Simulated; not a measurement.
# The substitutional impurity Cl_C in CaC2 (C2/c) at charge −1, part 2 of 3

Wanted: the geometry of Cl_C at charge −1 in CaC2 (C2/c), and the states that it brings. We take a cell of 48 host atoms with 1 C taken out and 1 Cl put in.

Plane-wave PAW DFT, PBEsol, LDA and r2SCAN; relaxation and single points of a defect supercell at fixed charge in a uniform background.

So far: The structure; Relaxation, PBEsol.

### 3. Levels and charges at this geometry

Level of this step: plane-wave PAW DFT, PBEsol; single point of a charged defect supercell on the structure relaxed with PBEsol.

This run also reports how far each state near the gap is spread.

The input, qm1.point/input.yaml:

```yaml
crystal:
  checkpoint: "../qm1.relax_smeared.run"
  host: checkpoint
total_charge: -1
basis:
  ecutwfc: 420
  xc_grid: 2
hamiltonian:
  xc: pbesol
kpoints:
  mp_grid: { grid: [1, 1, 1] }
scf:
  occupations: { method: fermi_dirac, width: 0.01 }
  max_iter: 100
output:
  forces: true
  eigenvalues: true
  charged_corrections:
    epsilon: [[3.83, 0.0, 0.14], [0.0, 4.3, 0.0], [0.14, 0.0, 4.2]]
    static_epsilon: [[9.28, 0.0, -0.37], [0.0, 8.72, 0.0], [-0.37, 0.0, 9.73]]
    defect_position: [0.4598, 0.670153, 0.569836]
  eigenstates: { localisation: true }
  populations: true
  band_densities: [{ bands: [v1, v1] }, { bands: [c1, c1] }]
  write_density: true
  write_potential: true
  volumetric_format: npy
checkpoint:
  read: "../qm1.relax_smeared.run"
  write: "../qm1.point.run"
  compress: false
  write_wavefunctions: false
  write_every: 100000
```

Command:

```bash
dft run input.yaml --threads 2 --pin off --max-ram 3768MiB --backend cpu --events-out ev --progress --plain --runs-dir out
```

Numbers of over 12 decimals in the logs are rounded to 6 here.

The program printed:

```text
[...]
crystal.checkpoint: the structure is that of <dir>, a `relax` run, at its step 11: its result, under pbesol at a charge of -1 e; 48 atoms read, 0 with a starting moment; crystal.structure_sha256 for this input is
[...]
Crystal: 48 atoms, lattice volume = 746.129 Å³
Basis set: ecut = 420 eV, 14601 PW (Γ), exchange–correlation on 160×128×160 points (8 copies of the dense FFT grid, shifted against one another)
Bands: 194, of which v1, the nominal top of the filled ones, is band 146 counted from 1 (145 counted from 0)
Symmetry: 1 space group operations
[...]
k-points: 1
[...]
Stability of the state it starts from, as read at its close in the unpolarized treatment: not read negative (Ritz values of 1 − χ₀K, real part plus size of imaginary part, from 1.0 to 2.0, by its mixing steps under no symmetry)
[...]
SCF iter   1: F=—  HF=-37397.245855 eV  |F-HF|=—  |Δ(HF+E_count)|=         —  Δρ=9.32e-7  dr2=6.99e-9  ethr=7.56e-12  ⟨swp⟩=5.0  Hψ=474  notcnv=0
[...]
SCF iter   2: F=-37397.245855 eV  HF=-37397.245855 eV  |F-HF|=8.80e-10  |Δ(HF+E_count)|=  9.09e-10  Δρ=4.93e-7  dr2=1.87e-9  ethr=2.39e-12  ⟨swp⟩=7.0  Hψ=882  notcnv=0
SCF 1 converged in 2 iterations: F = -37397.245855 eV  dr2 = 1.87e-9
[...]
SCF converged after 2 iterations
Free energy (F): -37397.245855 eV
[...]
Internal energy: -37397.245855 eV  (E = F + TS)
E sigma→0 (E₀):  -37397.245855 eV
Fermi energy:    6.586331 eV
[...]
--- Forces (eV/Å), atoms counted from 1 ---
  atom   1  Ca     0.00166649    -0.00104265    -0.00052439
  atom   2  Ca    -0.00001740    -0.00037124     0.00123223
  [... 1 atom left out ...]
  atom   4  Ca    -0.00023557     0.00112372     0.00063216
  [... 1 atom left out ...]
  atom   6  Ca     0.00191166     0.00000209    -0.00010987
  [... 1 atom left out ...]
  atom   8  Ca     0.00139891     0.00028218    -0.00098934
  [... 1 atom left out ...]
  atom  10  Ca     0.00033732     0.00171266     0.00324341
  atom  11  Ca     0.00032120     0.00001365     0.00013766
  [... 8 atoms left out ...]
  atom  20  Cl     0.00389856     0.00718598     0.00202787
  [... 8 atoms left out ...]
  atom  29  C      0.00197002    -0.00168370     0.00065373
  [... 14 atoms left out ...]
  atom  44  C     -0.00213810    -0.00929252    -0.00634881
  [... 1 atom left out ...]
  atom  46  C     -0.00037957     0.00069206     0.00033143
  [... 1 atom left out ...]
  atom  48  C     -0.00053072     0.00144559     0.00083358
  max |Σ_I F_I| component: 1.53e-5 eV/Å
[...]
F Makov-Payne    = n/a  (the rows are of the electrons' constant alone; dft place-levels tells what screens the charge)
[...]
--- Band table (eV) ---
[...]
--- Löwdin populations: 48 sites ---
  site symbol       q [e]
     0     Ca      8.3744
     1     Ca      8.3708
  [... 1 atom left out ...]
     3     Ca      8.3692
  [... 1 atom left out ...]
     5     Ca      8.3577
  [... 1 atom left out ...]
     7     Ca      8.3719
  [... 1 atom left out ...]
     9     Ca      8.3721
    10     Ca      8.3729
  [... 8 atoms left out ...]
    19     Cl      7.0273
  [... 8 atoms left out ...]
    28      C      4.7307
  [... 14 atoms left out ...]
    43      C      5.2842
  [... 1 atom left out ...]
    45      C      4.7009
  [... 1 atom left out ...]
    47      C      4.7497
  spilling = 0.014901 (of n_electrons = 292.000000)
--- Band densities, each state counted as filled ---
  window                                       electrons  max residual (eV)  cut levels
  bands: [v1, v1]                               2.000000             1.5e-9           0
  bands: [c1, c1]                               2.000000             7.6e-6           0
```

Run time: 4.4 s. Hardware: 2 threads of Intel Xeon Platinum 8488C (Sapphire Rapids), shared host; peak memory 0.89 GiB.

States next to the filling edge at the first k-point, on the run's own zero (eigenstates.tsv). The participation number counts the atoms that a state is spread over, of 48; bands count from 0.

```csv
spin,band,energy (eV),occupation,participation,largest share on,share
both,140,4.475,2.00,20.3,C34,0.09
both,141,4.573,2.00,10.8,C32,0.18
both,142,4.609,2.00,10.0,C41,0.20
both,143,4.702,2.00,7.3,C37,0.20
both,144,5.848,2.00,5.7,C44,0.39
both,145,6.362,2.00,3.2,C44,0.54
both,146,6.811,0.00,29.8,C44,0.06
both,147,7.165,0.00,27.2,C39,0.04
both,148,7.666,0.00,38.8,Ca16,0.04
both,149,8.053,0.00,33.0,C37,0.05
both,150,8.261,0.00,27.3,C19,0.07
```

Under PBEsol at the zone centre alone, the highest filled state is spread over 3 of 48 atoms, and the lowest empty one, 0.45 eV above it, is spread over 30 of 48 atoms.

Valence electrons by atom (Löwdin), nearest atoms first, with the excess over far atoms of the same element, which can also hold differences between inequivalent host sites (the log counts sites from 0):

```csv
atom,distance from the centre (Å),electrons,excess
Cl20,0.41,7.027,-
C44,1.43,5.284,0.577
Ca6,2.50,8.358,-0.017
Ca4,2.72,8.369,-0.006
Ca11,2.87,8.373,-0.002
Ca8,2.90,8.372,-0.003
Ca10,2.96,8.372,-0.003
C48,3.33,4.750,0.043
```

Smooth density of the highest filled band in the ab plane at fractional z = 0.573, through the centre, with atoms of Ca and C and Cl within 0.45 Å of it.

Ten steps, logarithmic in the rise over the least value, from '0' (0.00 × 1e-2 Å⁻³) to '9' (4.15 × 1e-2 Å⁻³), each cell a mean:
```
001234423322100000000011000000000
011234555421000000000012100000120
100112245310000000000012200000111
000000122000000001110012100000000
000000110012100023332001100000010
000000110233200256654201210000001
100000343355302589876411221000001
110024676466524599877521221000001
110147787477644589876520111000000
000136776477641256655420010000000
000012464466530012333210000000000
000000221355420000011110000000000
000000001244320000000121111000000
000000000233321100000012331000000
000000000112222211000003431000000
000000000001112221000002221000000
100000000000000010000001110000011
210000000000000000000000010000023
321000011000000000000000110000134
321000001100000000000001100000023
111000000100000000000011000000000
000000000000000000000011100000000
000111000111000000000000000000000
001122101211100000000000000000000
```
Columns run along a (11.8 Å), rows up along b (9.3 Å). Atoms in or near the plane, at fractional coordinates: Ca at (0.21, 0.62), Ca at (0.47, 0.37), Ca at (0.70, 0.12), Ca at (0.95, 0.87), C at (0.22, 0.93), Cl at (0.50, 0.69), C at (0.71, 0.42), C at (0.95, 0.17).

Smooth density of the lowest empty band in the ab plane at fractional z = 0.573, through the centre, with atoms of Ca and C and Cl within 0.45 Å of it.

Ten steps, logarithmic in the rise over the least value, from '0' (0.00 × 1e-2 Å⁻³) to '9' (4.03 × 1e-2 Å⁻³), each cell a mean:
```
531113664200000000012344432210356
410000452000011100012345543321477
200001454210011100012355654223676
200000344321000110012345543103676
100000134332101221001334321025775
311100134332102443101111001245665
432210355421003553100001123455666
653322465200002231001223334456677
764333454211101110002344444556788
753113554322210221002344444556788
531025642222220010002345544455666
111245542012221000001356543334432
444445553100110000001367521011344
655555655310000121000246421235676
765555665420001221000036643356787
765555555321112110000024543456777
765444433211122100000013333345777
653222110000011000000012222235788
521012222100000000000023321124798
543345543200001110000145410002588
865556654210001111000145300000489
765555554310001111000144200000478
654444554310001110001244210000256
543224554310000000012344321100245
```
Columns run along a (11.8 Å), rows up along b (9.3 Å). Atoms in or near the plane, at fractional coordinates: Ca at (0.21, 0.62), Ca at (0.47, 0.37), Ca at (0.70, 0.12), Ca at (0.95, 0.87), C at (0.22, 0.93), Cl at (0.50, 0.69), C at (0.71, 0.42), C at (0.95, 0.17).

Valence density in the ab plane at fractional z = 0.573, through the centre, with atoms of Ca and C and Cl within 0.45 Å of it. It is the smooth field of the valence electrons, not physical close to the nuclei.

Ten steps, logarithmic in the rise over the least value, from '0' (0.0 e/Å³) to '9' (6.2 e/Å³), each cell a mean:
```
211235666421222211000012221112454
521346776531233210000012332125788
732346766421122100000123332237999
631235554210011100000123332137999
421123332100012221000112222125777
211112221000234543100112211002343
221113554211356665311111110000122
322136887522467775311211100000123
432248999622467765311110000000134
332147998522356654210111000000233
321125776311234432100122211000123
211002332110112211001344432101222
110000122211124432113466653112222
000001223221257874223567653112221
000001233321479986324566643111210
000001223221479986223455431000111
210001222211357874112333210001222
421012222110124432111122100012345
542123321100011222111244320124566
642123321000012232212578742135677
532112210000012333224799863235666
321001110000012333224799862124554
210011222100012232113678641122332
100123444311112221101244321011221
```
Columns run along a (11.8 Å), rows up along b (9.3 Å). Atoms in or near the plane, at fractional coordinates: Ca at (0.21, 0.62), Ca at (0.47, 0.37), Ca at (0.70, 0.12), Ca at (0.95, 0.87), C at (0.22, 0.93), Cl at (0.50, 0.69), C at (0.71, 0.42), C at (0.95, 0.17).

### 4. Single point, LDA

LDA on the same structure is run to see how far the result rests on the functional, though not on the errors that semilocal functionals share.

The input, qm1.lda/input.yaml:

```yaml
crystal:
  checkpoint: "../qm1.relax_smeared.run"
  host: checkpoint
total_charge: -1
basis:
  ecutwfc: 420
  xc_grid: 2
hamiltonian:
  xc: lda
kpoints:
  mp_grid: { grid: [1, 1, 1] }
scf:
  occupations: { method: fermi_dirac, width: 0.01 }
  max_iter: 100
output:
  forces: true
  eigenvalues: true
  charged_corrections:
    epsilon: [[3.83, 0.0, 0.14], [0.0, 4.3, 0.0], [0.14, 0.0, 4.2]]
    static_epsilon: [[9.28, 0.0, -0.37], [0.0, 8.72, 0.0], [-0.37, 0.0, 9.73]]
    defect_position: [0.4598, 0.670153, 0.569836]
checkpoint:
  write: "../qm1.lda.run"
  compress: false
  write_wavefunctions: false
  write_every: 100000
```

The program printed:

```text
[...]
Crystal: 48 atoms, lattice volume = 746.129 Å³
Basis set: ecut = 420 eV, 14601 PW (Γ), exchange–correlation on 160×128×160 points (8 copies of the dense FFT grid, shifted against one another)
Bands: 194, of which v1, the nominal top of the filled ones, is band 146 counted from 1 (145 counted from 0)
Symmetry: 1 space group operations
[...]
k-points: 1
[...]
SCF iter   1: F=—  HF=-36927.798874 eV  |F-HF|=—  |Δ(HF+E_count)|=         —  Δρ=1.03e-2  dr2=9.73e-1  ethr=1.77e-3  ⟨swp⟩=6.0  Hψ=779  notcnv=0  defer=29
[...]
SCF iter   3: F=—  HF=-36927.434981 eV  |F-HF|=—  |Δ(HF+E_count)|=   7.23e-2  Δρ=8.81e-4  dr2=5.93e-3  ethr=7.00e-5  ⟨swp⟩=3.0  Hψ=289  notcnv=0  defer=17
[...]
Fermi energy:    6.363368 eV
[...]
--- Forces (eV/Å), atoms counted from 1 ---
  atom   1  Ca     0.00386802    -0.01363984    -0.00506701
  atom   2  Ca     0.00027125    -0.02384168     0.00096187
  [... 1 atom left out ...]
  atom   4  Ca     0.00189701    -0.02653886     0.00136710
  [... 1 atom left out ...]
  atom   6  Ca     0.01082818    -0.02697183    -0.02619998
  [... 1 atom left out ...]
  atom   8  Ca     0.00678723    -0.01504861     0.00129863
  [... 1 atom left out ...]
  atom  10  Ca    -0.00279952     0.01820306     0.01468051
  atom  11  Ca     0.00013021     0.02455363     0.00034670
  [... 8 atoms left out ...]
  atom  20  Cl    -0.08185860    -0.11555411    -0.05979128
  [... 8 atoms left out ...]
  atom  29  C      0.11392582    -0.37144825     0.25588251
  [... 14 atoms left out ...]
  atom  44  C      0.06686439     0.09889963     0.04697264
  [... 1 atom left out ...]
  atom  46  C      0.08424074     0.34974669     0.30190210
  [... 1 atom left out ...]
  atom  48  C      0.17091505     0.32617358     0.28789578
  max |Σ_I F_I| component: 8.61e-5 eV/Å
[...]
--- Band table (eV) ---
[...]
[key lines of the parts left out:]
SCF converged after 7 iterations
Free energy (F): -36927.433726 eV
```

Elapsed: 5 s, on 2 threads; peak memory 0.82 GiB; 9.3 s of CPU time.

Under LDA at the zone centre alone the largest force component on this structure is 0.38 eV/Å, so it isn't at rest in these settings. Filled and empty levels lie 0.42 eV apart, against 0.45 eV under PBEsol at the same k-points.

### 5. Single point, r2SCAN

r2SCAN on the same structure is run to see how far the result rests on the functional, though not on the errors that semilocal functionals share.

qm1.r2scan/input.yaml, as its differences from qm1.lda/input.yaml of step 4:

```diff
@@ -5,6 +5,6 @@
 basis:
-  ecutwfc: 420
+  ecutwfc: 500
   xc_grid: 2
 hamiltonian:
-  xc: lda
+  xc: r2scan
 kpoints:
@@ -22,3 +22,3 @@
 checkpoint:
-  write: "../qm1.lda.run"
+  write: "../qm1.r2scan.run"
   compress: false
```

The program printed:

```text
[...]
Crystal: 48 atoms, lattice volume = 746.129 Å³
Basis set: ecut = 500 eV, 18885 PW (Γ), exchange–correlation on 180×144×180 points (8 copies of the dense FFT grid, shifted against one another)
Bands: 194, of which v1, the nominal top of the filled ones, is band 146 counted from 1 (145 counted from 0)
Symmetry: 1 space group operations
[...]
k-points: 1
[...]
SCF iter   1: F=—  HF=-38030.504444 eV  |F-HF|=—  |Δ(HF+E_count)|=         —  Δρ=9.73e-3  dr2=9.14e-1  dr2_τ=4.80e0  ethr=1.77e-3  ⟨swp⟩=6.0  Hψ=779  notcnv=0  defer=28
[...]
SCF iter  10: F=-38030.704633 eV  HF=-38030.704633 eV  |F-HF|=4.39e-9  |Δ(HF+E_count)|=   1.85e-9  Δρ=1.34e-6  dr2=1.11e-8  dr2_τ=1.91e-9  ethr=3.42e-11  ⟨swp⟩=16.0  Hψ=769  notcnv=0
SCF 1 converged in 10 iterations: F = -38030.704633 eV  dr2 = 1.11e-8
[...]
SCF converged after 10 iterations
Free energy (F): -38030.704633 eV
[...]
Internal energy: -38030.704633 eV  (E = F + TS)
E sigma→0 (E₀):  -38030.704633 eV
Fermi energy:    6.764567 eV
[...]
--- Forces (eV/Å), atoms counted from 1 ---
  atom   1  Ca    -0.00110039     0.00607899     0.00927460
  atom   2  Ca     0.00368866     0.02221284    -0.00102561
  [... 1 atom left out ...]
  atom   4  Ca    -0.04268960     0.08106631    -0.05802212
  [... 1 atom left out ...]
  atom   6  Ca     0.06561887     0.03316587    -0.00733672
  [... 1 atom left out ...]
  atom   8  Ca    -0.03567088    -0.05302939    -0.06047556
  [... 1 atom left out ...]
  atom  10  Ca    -0.05530415     0.00451520     0.03041668
  atom  11  Ca     0.04487530    -0.05744817     0.05530013
  [... 8 atoms left out ...]
  atom  20  Cl     0.04610677     0.06081106     0.09240643
  [... 8 atoms left out ...]
  atom  29  C      0.14453248    -0.58610568     0.45332959
  [... 14 atoms left out ...]
  atom  44  C     -0.02220565    -0.08000853    -0.07166261
  [... 1 atom left out ...]
  atom  46  C      0.14247418     0.54702255     0.49883966
  [... 1 atom left out ...]
  atom  48  C      0.20680196     0.54527845     0.42997574
  max |Σ_I F_I| component: 8.45e-3 eV/Å
[...]
--- Band table (eV) ---
[...]
```

Run time: 14 s. Hardware: 2 threads; peak memory 1.3 GiB.

Under r2SCAN at the zone centre alone the largest force component on this structure is 0.60 eV/Å, so it isn't at rest in these settings. Filled and empty levels lie 0.60 eV apart, against 0.45 eV under PBEsol at the same k-points.

Against step 4 (now r2SCAN and cutoff 500 eV), the gap on the k-mesh goes from 0.42 to 0.60 eV. The gap moves the expected way: in the generalised Kohn-Sham scheme the meta-GGA's τ-dependent potential widens gaps.

[end of part 2 of 3]

[Logs are printed without paths, hosts, clocks, repeated set-up lines and the standing remarks that a program may print on its own settings, such as how far it seeks lower states.]

[Hosts, paths, dates, database ids (printed as entryN), source tags and the programs' standing remarks are cut or masked in the printed files.]

[A defect's name tells the site on which it was built; relaxed atoms can leave that site.]

[For some hosts the program warned that the k-mesh of the response run may be too coarse for force constants and the static dielectric constant; such warnings are not shown here.]
